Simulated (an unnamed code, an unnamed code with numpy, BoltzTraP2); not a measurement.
# How the level of theory moves the band edges of CdS (Greenockite), part 2 of 2

Which level of theory is worth its cost for the band edges of CdS (Greenockite)?

unnamed code; DFT PBEsol, scalar-relativistic, plane waves, PAW (the session's first sound run).

So far, gap on the ground-state mesh (eV): step 2 (the cell as tabulated, PBEsol) 1.06; step 6 (ground state, PBE) 1.20; step 7 (effective masses, PBE) 1.20; step 8 (ground state, r2SCAN) 1.66; step 9 (curvature at the band edges, r2SCAN) 1.66.

The database entry behind the starting cell differs from later determinations by our own check (about 0.35 % long), so it need not match the best structure at ambient conditions.

### 10. Ground state, PBEsol with spin–orbit coupling

This step: DFT PBEsol, spin-orbit coupling, plane waves, PAW (unnamed code).

The input, input.yaml:

```yaml
crystal:
  lattice:
    - [4.1499997542, 0.0, 0.0]
    - [-2.0749998771, 3.5940052129, 0.0]
    - [0.0, 0.0, 6.737]
  atoms:
    - { symbol: Cd, position: [0.3333333333, 0.6666666667, -0.0010371556] }
    - { symbol: Cd, position: [0.6666666667, 0.3333333333, 0.4989628444] }
    - { symbol: S, position: [0.3333333333, 0.6666666667, 0.3760371556] }
    - { symbol: S, position: [0.6666666667, 0.3333333333, 0.8760371556] }
kpoints:
  mp_grid: { grid: [9, 9, 4] }
hamiltonian:
  xc: pbesol
  pseudopotentials: { kind: paw_fr }
scf:
  occupations: { method: gaussian, width: 0.01 }
output:
  forces: true
  stress: true
  eigenvalues: true
  populations: true
magnetization:
  noncollinear: true
  spin_orbit: true
```

The run is started by

```
dft run input.yaml --threads 4 --pin off --max-ram 9216MiB --backend cpu --events-out ev --progress --plain --runs-dir out
```

Numbers of over 12 decimals in the logs are rounded to 6 here.

What it wrote:

```text
[...]
non-collinear run that drives no moment, with spin-orbit: no starting moment large enough to seed its density (crystal.atoms[].spin), no starting occupations that ask for one, no magnetisation constraint and no magnetic field, so the semilocal B_xc is pinned to zero
Crystal: 4 atoms, lattice volume = 100.483 Å³
[...]
k-point 2: bands = [... 48 lower, 6.2510, 6.2510, 6.2510, 6.2510, 9.3410, 9.3410, 9.3410, 9.3410, ... 8 higher]
  k-point 35: bands = [... 48 lower, 5.5113, 5.5113, 5.5219, 5.5219, 10.8831, 10.8831, 10.9278, 10.9278, ... 8 higher]
--- Löwdin populations: 4 sites ---
  site symbol       q [e]
     0     Cd     18.7396
     1     Cd     18.7396
     2      S      7.0574
     3      S      7.0574
  spilling = 0.007808 (of n_electrons = 52.000000)
[key lines of the parts left out:]
SCF converged after 8 iterations
Magnetization: |M| = 0.0000 μB,  M = (+0.0000, +0.0000, +0.0000) μB
Free energy (F): -18145.741914 eV
Fermi energy:    7.161472 eV
P = ⅓ Tr σ = -1.0418 GPa (-10.418 kbar)
```

Run time: 13 s. Hardware: 4 threads of Intel Xeon Platinum 8259CL at 2.50GHz (Skylake/Cascade Lake), shared host; peak memory 1 GiB; 48 s of CPU time.

This step gave:

- free energy: -18145.7419 eV
- pressure: -1.042 GPa
- energy per atom: -4536.4355 eV
- gap on the ground-state mesh: 1.046 eV
- direct gap on the ground-state mesh: 1.046 eV

Between step 4 and this run (PBEsol spin-orbit) the value for the gap on the ground-state mesh moves from 0.916 eV to 1.05 eV.

### 11. Curvature at the band edges, PBEsol with spin–orbit coupling

input.yaml, the sections that differ from step 10:

```yaml
scf:
  occupations: { method: gaussian, width: 0.01 }
  n_extra_bands: 20
output:
  eigenvalues: true
  eigenstates:
    kpoints:
      - [0.0, 0.0, 0.0]
      - [0.005283944, -0.002641972, 0.0]
      - [0.0, 0.00457603, 0.0]
      - [0.0, 0.0, 0.008577815]
      - [0.003736312, 0.001367585, 0.0]
      - [0.003736312, -0.005103898, 0.0]
      - [0.003736312, -0.001868156, 0.006065431]
      - [0.003736312, -0.001868156, -0.006065431]
      [... 98 more points cut here ...]
checkpoint:
  read: start.run
  write: ck
  compress: false
  write_wavefunctions: false
  write_every: 100000
# crystal, kpoints, hamiltonian, magnetization: as in step 10
```

What it wrote:

```text
[...]
Crystal: 4 atoms, lattice volume = 100.483 Å³
Basis set: ecut = 420 eV, 1973 PW (Γ)
Bands: 72, of which v1, the nominal top of the filled ones, is band 52 counted from 1 (51 counted from 0)
Symmetry: 12 space group operations + 12 with time reversal
[...]
k-points: 36 of 324 (time reversal used)
[...]
k-point 0: bands = [... 48 lower, 6.6244, 6.6244, 6.6384, 6.6384, 7.6844, 7.6844, 9.2685, 9.2685, ... 16 higher]
  k-point 1: bands = [... 48 lower, 6.4902, 6.4902, 6.5224, 6.5224, 8.5961, 8.5961, 9.3455, 9.3455, ... 16 higher]
  k-point 2: bands = [... 48 lower, 6.2510, 6.2510, 6.2510, 6.2510, 9.3410, 9.3410, 9.3410, 9.3410, ... 16 higher]
  k-point 35: bands = [... 48 lower, 5.5113, 5.5113, 5.5218, 5.5218, 10.8831, 10.8831, 10.9277, 10.9277, ... 16 higher]
[key lines of the parts left out:]
SCF converged after 3 iterations
Magnetization: |M| = 0.0000 μB,  M = (+0.0000, +0.0000, +0.0000) μB
Free energy (F): -18145.741965 eV
Fermi energy:    7.161431 eV
```

The job ended after 49 s (4 threads; peak memory 1.2 GiB; 3.2 min of CPU time).

Numbers from this step:

```
free energy                     : -18145.7420 eV
gap                             : 1.046 eV
valence splittings              : 0.014, 0.0664 eV below the top, at the valence-band maximum
least direct gap at the extrema : 1.046 eV
```

Principal masses from central differences at 0.008 and 0.03 1/Å; none where several bands meet, where no mass tensor could be fitted or where the gap at the point is too small for a parabola; none for the valence maximum, since another band lies close below it and the curvature changes within a few kT or between the two step lengths. Band extrema:

| band | point | k1 | k2 | k3 | valleys in the zone | degeneracy | E - E_VBM (eV) | direct gap there (eV) | m1 (m_e) | m2 (m_e) | m3 (m_e) | DOS mass of one valley (m_e) | conductivity mass (m_e) | non-parabolicity (1/eV) |
| --- | --- | --- | --- | --- | --- | --- | --- | --- | --- | --- | --- | --- | --- | --- |
| conduction | Γ | 0 | 0 | 0 | 1 | 2 | 1.046 | 1.046 | 0.111 | 0.119 | 0.119 | 0.116 | 0.116 | 0.89 |
| valence | Γ | 0 | 0 | 0 | 1 | 2 | 0 | 1.046 | - | - | - | - | - | - |

The gap goes from 1.06 eV at the first level to 1.05 eV, with spin–orbit coupling as the only change.

### 12. Ground state, r2SCAN with spin–orbit coupling

The same cell under r2SCAN with spin–orbit coupling, with the cutoff that its files recommend.

This step: DFT r2SCAN, spin-orbit coupling, plane waves, PAW (unnamed code).

input.yaml, the sections that differ from step 11:

```yaml
hamiltonian:
  xc: r2scan
  pseudopotentials: { kind: paw_fr }
scf:
  occupations: { method: gaussian, width: 0.01 }
output:
  forces: true
  stress: true
  eigenvalues: true
  populations: true
# crystal, kpoints, magnetization: as in step 11
# checkpoint: removed
```

What it wrote:

```text
[...]
Crystal: 4 atoms, lattice volume = 100.483 Å³
Basis set: ecut = 500 eV, 2539 PW (Γ), exchange–correlation on 128×128×200 points (64 copies of the dense FFT grid, shifted against one another)
Bands: 64, of which v1, the nominal top of the filled ones, is band 52 counted from 1 (51 counted from 0)
[...]
k-point 2: bands = [... 48 lower, 6.0886, 6.0886, 6.0886, 6.0886, 9.7546, 9.7546, 9.7546, 9.7546, ... 8 higher]
  k-point 35: bands = [... 48 lower, 5.3443, 5.3443, 5.3540, 5.3540, 11.3218, 11.3218, 11.3621, 11.3621, ... 8 higher]
--- Löwdin populations: 4 sites ---
  site symbol       q [e]
     0     Cd     18.6920
     1     Cd     18.6920
     2      S      7.1241
     3      S      7.1241
  spilling = 0.007071 (of n_electrons = 52.000000)
[key lines of the parts left out:]
SCF converged after 8 iterations
Magnetization: |M| = 0.0000 μB,  M = (+0.0000, +0.0000, +0.0000) μB
Free energy (F): -18334.486918 eV
Fermi energy:    7.299286 eV
P = ⅓ Tr σ = 0.6268 GPa (6.268 kbar)
```

It took 34 s on 4 threads; peak memory 1.3 GiB.

This step gave:

```
free energy                         : -18334.4869 eV
pressure                            : 0.6268 GPa
energy per atom                     : -4583.6217 eV
gap on the ground-state mesh        : 1.648 eV
direct gap on the ground-state mesh : 1.648 eV
```

Against step 10 (now r2SCAN spin-orbit and cutoff 500 eV), the gap on the ground-state mesh goes from 1.05 to 1.65 eV. The first move goes the expected way: in the generalised Kohn-Sham scheme the meta-GGA's τ-dependent potential widens gaps.

### 13. Effective masses, r2SCAN with spin–orbit coupling

The geometry of step 11 again, with the functional and the cutoff changed.

input.yaml, the sections that differ from step 12:

```yaml
scf:
  occupations: { method: gaussian, width: 0.01 }
  n_extra_bands: 20
output:
  eigenvalues: true
  eigenstates:
    kpoints:
      - [0.0, 0.0, 0.0]
      - [0.005283944, -0.002641972, 0.0]
      - [0.0, 0.00457603, 0.0]
      - [0.0, 0.0, 0.008577815]
      - [0.003736312, 0.001367585, 0.0]
      - [0.003736312, -0.005103898, 0.0]
      - [0.003736312, -0.001868156, 0.006065431]
      - [0.003736312, -0.001868156, -0.006065431]
      [... 98 more points cut here ...]
checkpoint:
  read: start.run
  write: ck
  compress: false
  write_wavefunctions: false
  write_every: 100000
# crystal, kpoints, hamiltonian, magnetization: as in step 12
```

What it wrote:

```text
[...]
Crystal: 4 atoms, lattice volume = 100.483 Å³
Basis set: ecut = 500 eV, 2539 PW (Γ), exchange–correlation on 128×128×200 points (64 copies of the dense FFT grid, shifted against one another)
Bands: 72, of which v1, the nominal top of the filled ones, is band 52 counted from 1 (51 counted from 0)
Symmetry: 12 space group operations + 12 with time reversal
[...]
k-point 0: bands = [... 48 lower, 6.4619, 6.4619, 6.4751, 6.4751, 8.1235, 8.1235, 9.6997, 9.6997, ... 16 higher]
  k-point 1: bands = [... 48 lower, 6.3310, 6.3310, 6.3596, 6.3596, 8.9608, 8.9608, 9.7780, 9.7780, ... 16 higher]
  k-point 2: bands = [... 48 lower, 6.0886, 6.0886, 6.0886, 6.0886, 9.7546, 9.7546, 9.7546, 9.7546, ... 16 higher]
  k-point 35: bands = [... 48 lower, 5.3443, 5.3443, 5.3540, 5.3540, 11.3218, 11.3218, 11.3621, 11.3621, ... 16 higher]
[key lines of the parts left out:]
SCF converged after 3 iterations
Magnetization: |M| = 0.0000 μB,  M = (+0.0000, +0.0000, +0.0000) μB
Free energy (F): -18334.486918 eV
Fermi energy:    7.299283 eV
```

Elapsed: 82 s, on 4 threads; peak memory 1.5 GiB.

Numbers from this step:

- gap: 1.649 eV
- valence splittings: 0.0132, 0.0627 eV below the top, at the valence-band maximum
- least direct gap at the extrema: 1.649 eV

Principal masses from central differences at 0.008 and 0.03 1/Å; none where several bands meet, where no mass tensor could be fitted or where the gap at the point is too small for a parabola; none for the valence maximum, since another band lies close below it and the curvature changes within a few kT or between the two step lengths. Band extrema:

| band | point | k1 | k2 | k3 | valleys in the zone | degeneracy | E - E_VBM (eV) | direct gap there (eV) | m1 (m_e) | m2 (m_e) | m3 (m_e) | DOS mass of one valley (m_e) | conductivity mass (m_e) | non-parabolicity (1/eV) |
| --- | --- | --- | --- | --- | --- | --- | --- | --- | --- | --- | --- | --- | --- | --- |
| conduction | Γ | 0 | 0 | 0 | 1 | 2 | 1.649 | 1.649 | 0.15 | 0.162 | 0.162 | 0.158 | 0.158 | - |
| valence | Γ | 0 | 0 | 0 | 1 | 2 | 0 | 1.649 | - | - | - | - | - | - |

The gap goes from 1.06 eV at the first level to 1.65 eV.

### 14. The levels side by side

This step: a comparison of the levels above (unnamed code with numpy post-processing).

Conductivity masses. Electrons: from the curvature at the edge. Holes: thermal values at 300 K, over all valleys and branches. CPU times add up the ground-state, band and mass runs of each level on shared hosts; where the first level's ground state is a relaxation, they do not compare like with like.

| level | gap (eV) | VBM | CBM | electron conductivity mass (mₑ) | hole conductivity mass (mₑ) | CPU (s) |
| --- | --- | --- | --- | --- | --- | --- |
| PBEsol, PAW | 1.060 | Γ | Γ | 0.116 | 1.26 | 124 |
| LDA, PAW | 0.916 | Γ | Γ | 0.103 | 1.25 | 89 |
| PBE, PAW | 1.200 | Γ | Γ | 0.129 | 1.29 | 92 |
| r2SCAN, PAW | 1.661 | Γ | Γ | 0.158 | 1.28 | 134 |
| PBEsol, spin-orbit coupling, PAW | 1.046 | Γ | Γ | 0.116 | 1.29 | 433 |
| r2SCAN, spin-orbit coupling, PAW | 1.649 | Γ | Γ | 0.158 | 1.29 | 787 |

### 15. Summary of results

```yaml
pbesol_paw: gap 1.06 eV, Γ to Γ, electron conductivity mass 0.116 mₑ
lda_paw: gap 0.92 eV, Γ to Γ, electron conductivity mass 0.103 mₑ
pbe_paw: gap 1.20 eV, Γ to Γ, electron conductivity mass 0.129 mₑ
r2scan_paw: gap 1.66 eV, Γ to Γ, electron conductivity mass 0.158 mₑ
pbesol_spin_orbit_coupling_paw: gap 1.05 eV, Γ to Γ, electron conductivity mass 0.116 mₑ
r2scan_spin_orbit_coupling_paw: gap 1.65 eV, Γ to Γ, electron conductivity mass 0.158 mₑ
```

**Reading.** The electron mass follows the gap, from 0.10 to 0.16 mₑ, so it needs a level that gets the gap right. At the common cell the levels leave pressures from -3.1 to 2.1 GPa; each relaxed on its own would give another gap. Spin–orbit coupling changes the gap by -0.01 eV. The widest gap comes from a level without spin–orbit coupling, which acts on the edges that have heavy-atom p or d character. Every level here is semilocal, and such functionals tend to give gaps that are too small, so their spread is no measure of the error. All levels share one cell, so the differences come from the level of theory, with the cutoffs and files that go with it.

[Launcher and loader lines and one remark on files are left out of these logs.]

[Logs are printed without paths, hosts, clocks, repeated set-up lines and the standing remarks that a program may print on its own settings, such as how far it seeks lower states.]

[Hosts, paths, dates, database ids (printed as entryN), source tags and the programs' standing remarks are cut or masked in the printed files.]
